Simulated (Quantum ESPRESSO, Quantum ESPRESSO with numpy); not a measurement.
## MgS (Niningerite): hole mobility, acoustic against temperature, fitted and tested on a withheld row

System: MgS (Niningerite), 1 Mg and 1 S in the cell, space group Fm-3m. Cell as run: a = 3.679, b = 3.679, c = 3.679 Å, angles 60.0, 60.0, 60.0°, 2 atoms. From the study “MgS (Niningerite): polar coupling, polarons and model mobilities”.

Method: DFT PBEsol, scalar-relativistic, plane waves, PseudoDojo norm-conserving pseudopotentials (Quantum ESPRESSO 7.5). Settings shared by all rows: cutoff 84 Ry, fixed occupations. The continuum model cannot tell whether a carrier traps itself on a few atoms, as holes do in many halides and oxides. Two models stand side by side: the polaron model dresses the carrier and counts polar modes alone, while the relaxation-time model keeps the bare mass and adds acoustic and impurity scattering, so their mobilities need not agree. Hellwarth's formula also reads low where kT is well under the phonon energy, by about 3kT/2ħω. These are closed-form models on parabolic, isotropic bands, good for trends.

Models at n = N_ionised = 1e16 cm^-3; no intervalley or optical deformation scattering.

Results; the value marked ? is withheld:

```tsv
temperature (K)	hole mobility, acoustic (cm²/Vs)
100	418.0
150	228.0
200	148.0
300	80.5
400	52.3
500	?
700	22.6
```

Q: What hole mobility, acoustic should the row at temperature = 500 K hold? Fit a suitable law to the other rows.

**Law.** Phonon-limited mobilities often follow a power of the temperature over a limited range, a straight line of ln μ against ln T. Only rows from 200 K up are used. In symbols, ln μ = c0 + c1 ln T, with hole mobility, acoustic in cm²/Vs.

**Fit.** Least squares on 4 rows: the means are 5.88617 for ln T and 4.1151 for ln μ; the sums about the means are Sxx = 0.832076 and Sxy = -1.2481. So c1 = Sxy/Sxx = -1.5 and c0 = 4.1151 − c1 × 5.88617 = 12.944.

```tsv
temperature (K)	ln T	ln μ	computed	fit	computed − fit
200	5.2983	4.9972	148.0	147.90	0.10
300	5.7038	4.3883	80.5	80.50	0.00
400	5.9915	3.9570	52.3	52.29	0.01
700	6.5511	3.1179	22.6	22.59	0.01
```

The exponent is c1 = -1.5, so μ goes as T^-1.5 over this range. This recovers the T^(−3/2) law that the deformation-potential formula has built in.

**Prediction.** At temperature = 500 K, ln T = 6.2146, the fit gives ln μ = 3.6221, so the law predicts 37.42 cm²/Vs. The computed value is 37.4 cm²/Vs, within one unit of its last digit of the prediction. The row lies between fitted rows, so this is an interpolation.

Measured cost of this study's runs, whether or not they are used above (PBEsol, MgS, 2 atoms, cutoff 84 Ry), on shared hosts:

| program | run | k-mesh | dense mesh | hardware | runs | wall time |
| --- | --- | --- | --- | --- | --- | --- |
| Quantum ESPRESSO's pw.x | SCF | 6×6×6 | – | 4 MPI ranks of Arm Neoverse V1 | 7 | 3.4 to 6.6 s each |
| Quantum ESPRESSO's pw.x | SCF | 8×8×8 | – | 4 MPI ranks of Arm Neoverse V1 | 1 | 7 s |
| Quantum ESPRESSO's pw.x | states at fixed density | 22×22×22 | 22×22×22 | 4 MPI ranks of Arm Neoverse V1 | 1 | 51 s |
| Quantum ESPRESSO's pw.x | bands at fixed density | – | – | 4 MPI ranks of Arm Neoverse V1 | 7 | 1.3 to 24 s each |
| Quantum ESPRESSO's ph.x | phonons by linear response | 8×8×8 | – | 4 MPI ranks of Arm Neoverse V1 | 1 | 1.8 min |
| Quantum ESPRESSO's dynmat.x | zone-centre modes, IR and Raman | 8×8×8 | – | 1 thread of Arm Neoverse V1 | 2 | 0.45 s each |

Each time is that of one step. Some steps read the files of earlier runs, which need not all be listed here.

[Launcher and loader lines and one remark on files are left out of these logs.]

[Logs are printed without paths, hosts, clocks, repeated set-up lines and the standing remarks that a program may print on its own settings, such as how far it seeks lower states.]

[Hosts, paths, dates, database ids (printed as entryN), source tags and the programs' standing remarks are cut or masked in the printed files.]
